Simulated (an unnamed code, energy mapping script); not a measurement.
**Spin model of EuO from collinear orders**

How strongly do the moments of EuO couple under PBEsol+U (9 eV)? The plan is to run several orders and fit a Heisenberg model.

Method: PBEsol with U = 9 eV on Eu f, ortho-atomic projectors; plane waves, U on orthogonalised atomic orbitals unless named otherwise, collinear spin, no spin–orbit coupling, in the unnamed code.

**Measured values to reproduce.**

“Growth of EuO single crystals at reduced temperatures” (2016, arxiv:1611.07465) quotes from earlier work for EuO, rock salt (undoped EuO, earlier literature): ordering temperature (Curie temperature of pristine EuO) 69 K [literature value quoted for comparison].

### 1. The structure

The structure is cubic, space group Fm-3m (No. 225). The conventional cell has a = 5.144 Å, b = 5.144 Å, c = 5.144 Å, α = 90.00°, β = 90.00°, γ = 90.00°. Nearest to Eu lie 6 O at 2.57 Å. Nearest to O lie 6 Eu at 2.57 Å. Farther neighbours and most contacts between anions are not listed.

The U corrects the self-interaction that lets semilocal functionals spread d and f electrons too far. Its value here is typed, not computed.

### 2. One set of occupation matrices for all orders

A corrected shell can settle in several orbital fillings. One parallel run, with an occupation width a fifth wider than the orders use, therefore is to supply the occupation matrices. All orders start from them.

input.yaml

```yaml
crystal:
  lattice:
    - [0.0, 2.57195, 2.57195]
    - [2.57195, 0.0, 2.57195]
    - [2.57195, 2.57195, 0.0]
  atoms:
    - { symbol: Eu, position: [0.0, 0.0, 0.0], spin: 7.0 }
    - { symbol: O, position: [0.5, 0.5, 0.5] }
magnetization:
  spin_polarized: true
kpoints:
  mp_grid: { grid: [13, 13, 13] }
hamiltonian:
  xc: pbesol
  hubbard:
    sites: [{ species: Eu, l: f, u_eff: 9.0 }]
    projectors: ortho-atomic
scf:
  occupations: { method: fermi_dirac, width: 0.06 }
output:
  eigenvalues: true
```

The run is started by

```console
$ dft run input.yaml --threads 4 --pin off --max-ram 8192MiB --backend cpu --events-out ev --progress --plain --runs-dir out
```

Numbers of over 12 decimals in the logs are rounded to 6 here.

Output:

```text
Engine: dft, aarch64-unknown-linux-gnu
Pseudopotentials: kind: paw
Pseudopotential: Eu, paw, valence charge 17, recommended cutoff 420 eV (normal), Eu.paw
Pseudopotential: O, paw, valence charge 6, recommended cutoff 420 eV (normal), O.paw
Functional definition: PBEsol
  exchange = pbesol_x
  correlation = pbesol_c
Crystal: 2 atoms, lattice volume = 34.027 Å³
Basis set: ecut = 420 eV, 645 PW (Γ)
Bands: 22, of which v1, the nominal top of the filled ones, is band 12 counted from 1 (11 counted from 0)
Symmetry: 48 space group operations
Space group: Fm-3m (ITA 225), of the structure as read, at distance tolerance 3.2e-5 Å
Magnetic group: BNS 225.116 (UNI 1618), of the structure as read, at distance tolerance 3.2e-5 Å
k-points: 84 of 2197
Non-local potential: Eu, projectors of the file, l = 0: 3, l = 1: 2, l = 2: 2, l = 3: 3
Non-local potential: O, projectors of the file, l = 0: 2, l = 1: 2, l = 2: 1
PAW form: soft (Blöchl's): semilocal exchange-correlation on the pseudo side does not see the compensation charge
PAW frozen core: Eu, regenerated for the run's functional, and the local potential with it (the file was generated under x = pbe(κ = 0.804, μ = 0.219515), c = pbe(β = 0.066725))
PAW frozen core: O, regenerated for the run's functional, and the local potential with it (the file was generated under x = pbe(κ = 0.804, μ = 0.219515), c = pbe(β = 0.066725))
PAW one-centre angular grid: Eu, 590 points (default); XC on 64 Gauss nodes
PAW one-centre angular grid: O, 110 points (default); XC on 64 Gauss nodes
Initial density: superposition of atomic densities (chi_scale 0.1, normalization cell)
Initial wavefunctions: pseudopotential atomic-orbital guess
Functional: x = pbesol(κ = 0.804, μ = 0.123457), c = pbesol(β = 0.046)
SCF iter   1: F=—  HF=-9227.102116 eV  |F-HF|=—  |Δ(HF+E_count)|=         —  Δρ=8.76e-2 (↑8.76e-2 ↓6.70e-2)  dr2=6.02e0  dr2_m=5.58e-1  M=7.000 μB ∫|m|=7.070 μB  β_m=0.30  ethr=3.10e-3  ⟨swp⟩=5.5  Hψ=15769  notcnv=0  defer=62
preconditioner: auto → Kerker (q_TF=auto, 2.556 Å⁻¹)  [metal: Δε(μ)=0.127 eV  Ē_g=17.683 eV  σ=0.060 eV  W_gap=0.40  n_scr=14 (ndim 8)  ℏωp=29.2 eV  f_vac=0.000  D(μ)=0.06/eV (n_scr^D=0)]
spin=Collinear: Kerker preconditioning applied to the charge; magnetization (m = ρ↑ − ρ↓) channel mixes plain (no charge-response kernel on spin).
SCF iter   2: F=—  HF=-9226.688899 eV  |F-HF|=—  |Δ(HF+E_count)|=   4.13e-1  Δρ=5.10e-2 (↑5.10e-2 ↓3.66e-2)  dr2=1.75e0  dr2_m=2.48e-1  M=7.000 μB ∫|m|=7.107 μB  β_m=0.45  ethr=3.10e-3  ⟨swp⟩=2.9  Hψ=8457  notcnv=0
preconditioner: auto → none  [insulator: Δε(μ)=2.505 eV  Ē_g=17.279 eV  σ=0.060 eV  W_gap=0.95  n_scr=14 (ndim 8)  ℏωp=29.2 eV  f_vac=0.000  D(μ)=0.00/eV (n_scr^D=0)  ε∞_Penn≈3.9]
[...]
SCF iter   2: F=—  HF=-9227.843517 eV  |F-HF|=—  |Δ(HF+E_count)|=   5.76e-4  Δρ=1.65e-3 (↑1.65e-3 ↓1.29e-3)  dr2=2.79e-3  dr2_m=1.05e-5  M=7.000 μB ∫|m|=7.197 μB  β_m=0.30  ethr=1.39e-6  ⟨swp⟩=2.0  Hψ=5424  notcnv=0
SCF iter   3: F=—  HF=-9227.842951 eV  |F-HF|=—  |Δ(HF+E_count)|=   5.67e-4  Δρ=4.40e-4 (↑3.29e-4 ↓4.40e-4)  dr2=1.76e-4  dr2_m=3.30e-6  M=7.000 μB ∫|m|=7.195 μB  β_m=0.27  ethr=1.39e-6  ⟨swp⟩=2.0  Hψ=5437  notcnv=0
SCF iter   4: F=—  HF=-9227.842911 eV  |F-HF|=—  |Δ(HF+E_count)|=   3.99e-5  Δρ=8.70e-5 (↑8.70e-5 ↓8.10e-5)  dr2=2.77e-7  dr2_m=2.09e-6  M=7.000 μB ∫|m|=7.196 μB  β_m=0.35  ethr=7.64e-7  ⟨swp⟩=2.3  Hψ=4745  notcnv=0
SCF iter   5: F=—  HF=-9227.842912 eV  |F-HF|=—  |Δ(HF+E_count)|=   6.91e-7  Δρ=5.90e-5 (↑5.64e-5 ↓5.90e-5)  dr2=2.28e-8  dr2_m=1.03e-6  M=7.000 μB ∫|m|=7.196 μB  β_m=0.67  ethr=4.35e-10  ⟨swp⟩=5.0  Hψ=14490  notcnv=0
SCF iter   6: F=-9227.842913 eV  HF=-9227.842913 eV  |F-HF|=1.12e-8  |Δ(HF+E_count)|=   7.83e-7  Δρ=4.30e-6 (↑4.30e-6 ↓2.68e-6)  dr2=9.63e-9  dr2_m=8.27e-10  M=7.000 μB ∫|m|=7.197 μB  ethr=9.91e-11  ⟨swp⟩=4.9  Hψ=13619  notcnv=0
SCF 1 converged in 6 iterations: F = -9227.842913 eV  dr2 = 9.63e-9
[...]
SCF converged after 21 iterations (15 of them in the search for the orbital order of the open f shells)
Magnetization: 7.0000 μB (15.0000 up, 8.0000 down)
Absolute magnetization: 7.1967 μB (∫|ρ↑−ρ↓|, with the PAW one-centre terms)
Spin contamination: 0.0128 ħ² per cell (⟨S²⟩ above its minimum at these occupations)
Per-site moments (μB) at R_I (Å): [(6.783005, 1.060929), (-0.085998, 1.060929)]
Free energy (F): -9227.842913 eV
Harris-Foulkes:  -9227.842913 eV  (|F-HF|=1.12e-8)
Internal energy: -9227.842909 eV  (E = F + TS)
E sigma→0 (E₀):  -9227.842911 eV
Entropy (-TS):   -0.000003 eV (-0.002 meV/atom)
Fermi energy:    12.373377 eV
--- Per-component energies (eV) ---
  E_band       = 43.912845
  E_kinetic    = 525.436166
  E_local      = -1972.800995  (includes V_loc(G=0)·N_el)
  E_nonlocal   = 533.230522
  E_hartree    = 775.155556
  E_xc         = -249.015664
  E_vxc        = -296.246380  (∫ρ·V_xc dr)
  E_hubbard    = 0.271645  (on-site DFT+U / exact-exchange correction)
  E_vhub       = -30.821743  (the Hubbard potential's part of the band-sum identity)
  E_paw        = -6443.949743  (= ΣΔE_a)
  E_vpaw       = -265.193573  (= ΣTr[D̂ρ^β])
  E_aug_tail   = 0.002402  (compensation charges beyond the density's cutoff)
  E_ewald      = -2396.794917
  E_core_change = 0.622119  (= ΣΔE_core)
  E_smearing   = -0.000003  (= −TS)
  E_closure    = -0.000000  (closes the sum)
  Σ components = -9227.842913   (vs F -9227.842913, Δ=0.00e0)
--- Band table (eV; the first three rows and the last of 168) ---
  k-point 0 ↑: bands = [... 8 lower, 10.1770, 10.6480, 10.6480, 10.6480, 11.9150, 11.9150, 11.9150, 13.6445, ... 6 higher]
  k-point 1 ↑: bands = [... 8 lower, 10.1881, 10.6276, 10.6276, 10.6485, 11.7318, 11.8091, 11.8091, 13.9858, ... 6 higher]
  k-point 2 ↑: bands = [... 8 lower, 10.2193, 10.5760, 10.5760, 10.6502, 11.3890, 11.5438, 11.5438, 14.7864, ... 6 higher]
  k-point 83 ↓: bands = [... 8 lower, 16.1113, 16.8667, 19.3879, 22.1336, 22.3022, 22.8940, 23.6460, 23.7006, ... 6 higher]
Occupation matrices written to <dir>
```

Elapsed: 47 s, on 4 threads of Arm Neoverse V2, shared host; peak memory 0.5 GiB; 2.7 min of CPU time.

Reading the cycles: dr2 is the Hartree energy of the density residual (eV), the measure of convergence; HF is the Harris–Foulkes estimate of the energy, which meets the free energy F at convergence.

Numbers from this step:

| Property | Result |
| --- | --- |
| final state | ferromagnetic |
| electrons in the corrected shells | 6.97 e |
| largest moment | 6.783 μB |

### 3. Order 1: parallel, cell A of 4 atoms

Each cell gets its own parallel run on the same mesh, so that most of the mesh error cancels in the differences.

input.yaml

```yaml
crystal:
  lattice:
    - [0.0, -2.57195, -2.57195]
    - [-2.57195, 0.0, -2.57195]
    - [2.57195, 2.57195, -5.1439]
  atoms:
    - { symbol: Eu, position: [0.5, 0.5, 0.5], spin: 7.0 }
    - { symbol: Eu, position: [0.0, 0.0, 0.0], spin: 7.0 }
    - { symbol: O, position: [0.75, 0.75, 0.75] }
    - { symbol: O, position: [0.25, 0.25, 0.25] }
magnetization:
  spin_polarized: true
kpoints:
  mp_grid: { grid: [13, 13, 13] }
hamiltonian:
  xc: pbesol
  hubbard:
    sites:
      - { species: Eu, l: f, u_eff: 9.0 }
      - { site: 0, l: f, u_eff: 9.0, starting_ns: [{ spin: up, occupation_matrix: eu1_major }, { spin: down, occupation_matrix: eu1_minor }] }
      - { site: 1, l: f, u_eff: 9.0, starting_ns: [{ spin: up, occupation_matrix: eu1_major }, { spin: down, occupation_matrix: eu1_minor }] }
    projectors: ortho-atomic
    occupation_matrices:
      eu1_major:
        matrix:
          - [0.993, 0.0, 0.0, 0.0, 0.0, 0.0, 0.0]
          - [0.0, 0.994, 0.0, 0.0, 0.0, 0.001, 0.0]
          - [0.0, 0.0, 0.994, 0.0, 0.0, 0.0, -0.001]
          - [0.0, 0.0, 0.0, 0.995, 0.0, 0.0, 0.0]
          - [0.0, 0.0, 0.0, 0.0, 0.991, 0.0, 0.0]
          - [0.0, 0.001, 0.0, 0.0, 0.0, 0.994, 0.0]
          - [0.0, 0.0, -0.001, 0.0, 0.0, 0.0, 0.994]
      eu1_minor:
        matrix:
          - [0.004, 0.0, 0.0, 0.0, 0.0, 0.0, 0.0]
          - [0.0, 0.002, 0.0, 0.0, 0.0, -0.001, 0.0]
          - [0.0, 0.0, 0.002, 0.0, 0.0, 0.0, 0.001]
          - [0.0, 0.0, 0.0, 0.001, 0.0, 0.0, 0.0]
          - [0.0, 0.0, 0.0, 0.0, 0.001, 0.0, 0.0]
          - [0.0, -0.001, 0.0, 0.0, 0.0, 0.003, 0.0]
          - [0.0, 0.0, 0.001, 0.0, 0.0, 0.0, 0.003]
scf:
  occupations: { method: fermi_dirac, width: 0.05 }
output:
  eigenvalues: true
```

Output:

```text
Warning: crystal.symmetry: narrowed to the stabiliser of the occupation matrices — unitary ops 24 → 8; lowered by the specified shells (site 0, l: f), (site 1, l: f); largest admitted image defect 1.3e-15, smallest excluded 4.8e-4 — at a rounding scale rather than a splitting's, so precision (not physics) most likely lowered the group: (i) a fixed point transcribed at too few decimals — re-emit the block at full precision (to 7 decimals or more, rounded to nearest) from a symmetrised source (a converged report's `n_mat` / `n_mat_spinor`) (of a frozen-density pass: in the run whose state it reads); [rest of the remark cut]
[...]
Crystal: 4 atoms, lattice volume = 68.053 Å³
Basis set: ecut = 420 eV, 1297 PW (Γ)
Bands: 36, of which v1, the nominal top of the filled ones, is band 23 counted from 1 (22 counted from 0)
Symmetry: 8 space group operations
k-points: 595 of 2197
[...]
Starting moments: Σ|m| = 14 μB on 2 of 4 sites
[...]
SCF iter   1: F=—  HF=-18453.877928 eV  |F-HF|=—  |Δ(HF+E_count)|=         —  Δρ=3.54e-1 (↑3.54e-1 ↓2.73e-1)  dr2=1.30e1  dr2_m=5.94e1  M=14.000 μB ∫|m|=14.440 μB  β_m=1.00  ethr=3.10e-3  ⟨swp⟩=5.3  Hψ=152045  notcnv=0  defer=29
[...]
spin=Collinear: Resta preconditioning applied to the charge; magnetization (m = ρ↑ − ρ↓) channel mixes plain (no charge-response kernel on spin).
SCF iter   2: F=—  HF=-18438.499765 eV  |F-HF|=—  |Δ(HF+E_count)|=    1.54e1  Δρ=6.44e-2 (↑6.44e-2 ↓3.15e-2)  dr2=2.49e0  dr2_m=1.06e0  M=14.000 μB ∫|m|=14.391 μB  β_m=1.00  ethr=3.10e-3  ⟨swp⟩=3.4  Hψ=116578  notcnv=0  defer=3450
[...]
SCF iter   6: F=—  HF=-18454.337377 eV  |F-HF|=—  |Δ(HF+E_count)|=    1.34e0  Δρ=6.52e-3 (↑5.92e-3 ↓6.52e-3)  dr2=3.46e-3  dr2_m=2.25e-2  M=14.000 μB ∫|m|=14.387 μB  β_m=0.30  ethr=1.91e-5  ⟨swp⟩=3.4  Hψ=95497  notcnv=0  defer=3856
[...]
spin-set hold released at iteration 6 (site moments contracting): the magnetisation degrees of freedom join the quasi-Newton model from the next iteration; the mixer history was flushed
SCF iter   7: F=—  HF=-18455.044929 eV  |F-HF|=—  |Δ(HF+E_count)|=   7.08e-1  Δρ=5.91e-3 (↑4.93e-3 ↓5.91e-3)  dr2=2.15e-3  dr2_m=1.75e-2  M=14.000 μB ∫|m|=14.386 μB  β_m=0.64  ethr=7.52e-6  ⟨swp⟩=2.9  Hψ=94684  notcnv=0  defer=3850
[...]
SCF iter  13: F=-18455.685893 eV  HF=-18455.685892 eV  |F-HF|=2.75e-8  |Δ(HF+E_count)|=   6.26e-7  Δρ=7.27e-6 (↑7.27e-6 ↓5.21e-6)  dr2=1.08e-8  dr2_m=2.18e-8  M=14.000 μB ∫|m|=14.393 μB  ethr=2.17e-10  ⟨swp⟩=11.3  Hψ=233024  notcnv=0
SCF 1 converged in 13 iterations: F = -18455.685893 eV  dr2 = 1.08e-8
[...]
SCF converged after 13 iterations
Magnetization: 14.0000 μB (30.0000 up, 16.0000 down)
Absolute magnetization: 14.3930 μB (∫|ρ↑−ρ↓|, with the PAW one-centre terms)
[...]
Per-site moments (μB) at R_I (Å): [(6.782997, 1.060929), (6.782997, 1.060929), (-0.085971, 1.060929), (-0.085971, 1.060929)]
Free energy (F): -18455.685893 eV
[...]
Internal energy: -18455.685891 eV  (E = F + TS)
E sigma→0 (E₀):  -18455.685892 eV
Entropy (-TS):   -0.000001 eV (-0.000 meV/atom)
Fermi energy:    12.369215 eV
[...]
--- Specified on-site occupations, and those of the state reported ---
  electrons in the specified blocks: 13.9420 specified, 13.9400 found
  site 0 (l=f) ↓: largest change of an orbital's occupation 0.0009; electrons 0.0160 specified, 0.0154 found; spectral distance 0.0010
[...]
site 1 (l=f) ↑: largest change of an orbital's occupation 0.0004; electrons 6.9550 specified, 6.9546 found; spectral distance 0.0005
[...]
--- Band table (eV; the first three rows and the last of 1190) ---
  k-point 0 ↑: bands = [... 19 lower, 10.3596, 10.6058, 10.6058, 10.6370, 10.6481, 10.6481, 10.6481, 10.6581, ... 9 higher]
  k-point 1 ↑: bands = [... 19 lower, 10.3643, 10.6183, 10.6183, 10.6423, 10.6429, 10.6429, 10.6482, 10.6580, ... 9 higher]
  k-point 2 ↑: bands = [... 19 lower, 10.3775, 10.6277, 10.6277, 10.6486, 10.6562, 10.6562, 10.6575, 10.6600, ... 9 higher]
  k-point 594 ↓: bands = [... 19 lower, 18.1431, 19.6736, 19.8580, 20.4505, 20.7630, 22.0732, 22.2352, 23.0222, ... 9 higher]
Occupation matrices written to <dir>
```

The job ended after 62 s (4 threads; peak memory 2.4 GiB; 3.7 min of CPU time).

Spin moment in the sphere by atom:

```csv
atom,spin moment in the sphere (μB)
Eu1,6.78
Eu2,6.78
O3,-0.09
O4,-0.09
```

The run ends ferromagnetic.

### 4. Order 2: compensated +−, cell A of 4 atoms

This order reverses 6 of the 12 neighbours at 3.64 Å, 6 of the 6 neighbours at 5.14 Å and 12 of the 24 neighbours at 6.30 Å, counted for an average magnetic atom.

input.yaml: that of step 3 with these lines changed.

```diff
@@ -7,3 +7,3 @@
     - { symbol: Eu, position: [0.5, 0.5, 0.5], spin: 7.0 }
-    - { symbol: Eu, position: [0.0, 0.0, 0.0], spin: 7.0 }
+    - { symbol: Eu, position: [0.0, 0.0, 0.0], spin: -7.0 }
     - { symbol: O, position: [0.75, 0.75, 0.75] }
@@ -20,3 +20,3 @@
       - { site: 0, l: f, u_eff: 9.0, starting_ns: [{ spin: up, occupation_matrix: eu1_major }, { spin: down, occupation_matrix: eu1_minor }] }
-      - { site: 1, l: f, u_eff: 9.0, starting_ns: [{ spin: up, occupation_matrix: eu1_major }, { spin: down, occupation_matrix: eu1_minor }] }
+      - { site: 1, l: f, u_eff: 9.0, starting_ns: [{ spin: up, occupation_matrix: eu1_minor }, { spin: down, occupation_matrix: eu1_major }] }
     projectors: ortho-atomic
```

Output:

```text
[...]
Crystal: 4 atoms, lattice volume = 68.053 Å³
Basis set: ecut = 420 eV, 1297 PW (Γ)
Bands: 36, of which v1, the nominal top of the filled ones, is band 23 counted from 1 (22 counted from 0)
Symmetry: 4 space group operations
k-points: 595 of 2197
[...]
Starting moments: Σ|m| = 14 μB on 2 of 4 sites
[...]
the translation (0.5, 0.5, 0.5) carries every atom to within crystal.symmetry.tolerance of an atom of its element with the starting moment reversed, but both spin channels are solved: the dense FFT box has an odd point count along it
SCF iter   1: F=—  HF=-18454.187763 eV  |F-HF|=—  |Δ(HF+E_count)|=         —  Δρ=3.17e-1 (↑3.17e-1 ↓3.17e-1)  dr2=1.30e1  dr2_m=5.95e1  M=0.000 μB ∫|m|=14.225 μB  β_m=1.00  ethr=3.10e-3  ⟨swp⟩=5.4  Hψ=164993  notcnv=0  defer=882
[...]
SCF iter  14: F=-18455.657204 eV  HF=-18455.657204 eV  |F-HF|=3.42e-9  |Δ(HF+E_count)|=   3.83e-8  Δρ=2.28e-6 (↑2.28e-6 ↓1.05e-6)  dr2=2.26e-9  dr2_m=1.24e-9  M=-0.000 μB ∫|m|=14.105 μB  ethr=1.20e-10  ⟨swp⟩=5.0  Hψ=132055  notcnv=0
SCF 1 converged in 14 iterations: F = -18455.657204 eV  dr2 = 2.26e-9
[...]
SCF converged after 14 iterations
Magnetization: -0.0000 μB (23.0000 up, 23.0000 down)
Absolute magnetization: 14.1051 μB (∫|ρ↑−ρ↓|, with the PAW one-centre terms)
[...]
Per-site moments (μB) at R_I (Å): [(6.776000, 1.060929), (-6.776005, 1.060929), (6.930189529090201e-7, 1.060929), (6.930189523220994e-7, 1.060929)]
Free energy (F): -18455.657204 eV
[...]
Internal energy: -18455.657204 eV  (E = F + TS)
E sigma→0 (E₀):  -18455.657204 eV
Fermi energy:    12.351465 eV
[...]
--- Specified on-site occupations, and those of the state reported ---
  electrons in the specified blocks: 13.9420 specified, 13.9484 found
[...]
--- Band table (eV; the first three rows and the last of 1190) ---
  k-point 0 ↑: bands = [... 19 lower, 10.6854, 11.4452, 11.4835, 11.4835, 14.0094, 16.0200, 16.1400, 16.1400, ... 9 higher]
  k-point 1 ↑: bands = [... 19 lower, 10.6854, 11.4145, 11.4669, 11.4669, 14.0923, 16.0013, 16.1701, 16.1701, ... 9 higher]
  k-point 2 ↑: bands = [... 19 lower, 10.6854, 11.3367, 11.4206, 11.4206, 14.3255, 15.9514, 16.2586, 16.2586, ... 9 higher]
  k-point 594 ↓: bands = [... 19 lower, 10.5698, 10.5904, 10.8539, 11.0290, 14.7731, 15.6703, 17.4949, 17.8454, ... 9 higher]
Occupation matrices written to <dir>
```

It took 61 s on 4 threads; peak memory 2.5 GiB.

Spin moment in the sphere by atom:

```csv
atom,spin moment in the sphere (μB)
Eu1,6.78
Eu2,-6.78
O3,0.00
O4,0.00
```

The run ends antiferromagnetic, 14.34 meV a magnetic atom above the parallel order of its cell.

### 5. Parallel start in cell B (4 atoms)

A new cell needs its own zero of energy.

This run holds the same structure in another cell (c 6.300 → 5.144 Å, α 73.2 → 90.0°, β 73.2 → 90.0°, γ 60.0 → 90.0°).

input.yaml: that of step 4 with these lines changed.

```diff
@@ -3,9 +3,9 @@
     - [0.0, -2.57195, -2.57195]
-    - [-2.57195, 0.0, -2.57195]
-    - [2.57195, 2.57195, -5.1439]
+    - [0.0, 2.57195, -2.57195]
+    - [5.1439, 0.0, 0.0]
   atoms:
     - { symbol: Eu, position: [0.5, 0.5, 0.5], spin: 7.0 }
-    - { symbol: Eu, position: [0.0, 0.0, 0.0], spin: -7.0 }
-    - { symbol: O, position: [0.75, 0.75, 0.75] }
-    - { symbol: O, position: [0.25, 0.25, 0.25] }
+    - { symbol: Eu, position: [0.0, 0.0, 0.0], spin: 7.0 }
+    - { symbol: O, position: [0.5, 0.5, 0.0] }
+    - { symbol: O, position: [0.0, 0.0, 0.5] }
 magnetization:
@@ -13,3 +13,3 @@
 kpoints:
-  mp_grid: { grid: [13, 13, 13] }
+  mp_grid: { grid: [11, 11, 8] }
 hamiltonian:
@@ -20,3 +20,3 @@
       - { site: 0, l: f, u_eff: 9.0, starting_ns: [{ spin: up, occupation_matrix: eu1_major }, { spin: down, occupation_matrix: eu1_minor }] }
-      - { site: 1, l: f, u_eff: 9.0, starting_ns: [{ spin: up, occupation_matrix: eu1_minor }, { spin: down, occupation_matrix: eu1_major }] }
+      - { site: 1, l: f, u_eff: 9.0, starting_ns: [{ spin: up, occupation_matrix: eu1_major }, { spin: down, occupation_matrix: eu1_minor }] }
     projectors: ortho-atomic
```

Output:

```text
[...]
Crystal: 4 atoms, lattice volume = 68.053 Å³
Basis set: ecut = 420 eV, 1297 PW (Γ)
Bands: 36, of which v1, the nominal top of the filled ones, is band 23 counted from 1 (22 counted from 0)
Symmetry: 16 space group operations
k-points: 180 of 968
[...]
Starting moments: Σ|m| = 14 μB on 2 of 4 sites
[...]
k-point 1 ↑: bands = [... 19 lower, 10.5088, 10.5088, 10.5636, 10.6356, 10.6356, 10.6370, 11.5924, 11.5924, ... 9 higher]
  k-point 2 ↑: bands = [... 19 lower, 10.5016, 10.5016, 10.5219, 10.6020, 10.6020, 10.6066, 11.3017, 11.5811, ... 9 higher]
  k-point 179 ↓: bands = [... 19 lower, 16.5181, 19.4224, 19.4224, 22.0372, 22.0372, 22.3244, 22.3244, 22.8561, ... 9 higher]
Occupation matrices written to <dir>
[key lines of the parts left out:]
SCF converged after 13 iterations
Magnetization: 14.0000 μB (30.0000 up, 16.0000 down)
Free energy (F): -18455.685855 eV
Fermi energy:    12.363055 eV
```

It took 20 s on 4 threads; peak memory 0.95 GiB.

The run ends ferromagnetic. For each magnetic atom its energy differs from the parallel run of the first cell by 0.02 meV, an error that one common reference would have brought in.

(Continued in part 2 of 2.)

[Logs and program files are shortened in this print: banners, set-up blocks, solver, clock and traceback lines can be left out without a mark of their own.]

[Logs are printed without paths, hosts, clocks, repeated set-up lines and the standing remarks that a program may print on its own settings, such as how far it seeks lower states.]

[Hosts, paths, dates, database ids (printed as entryN), source tags and the programs' standing remarks are cut or masked in the printed files.]

[Where a cell is said to come from a database of computed structures, the database is the Materials Project.]
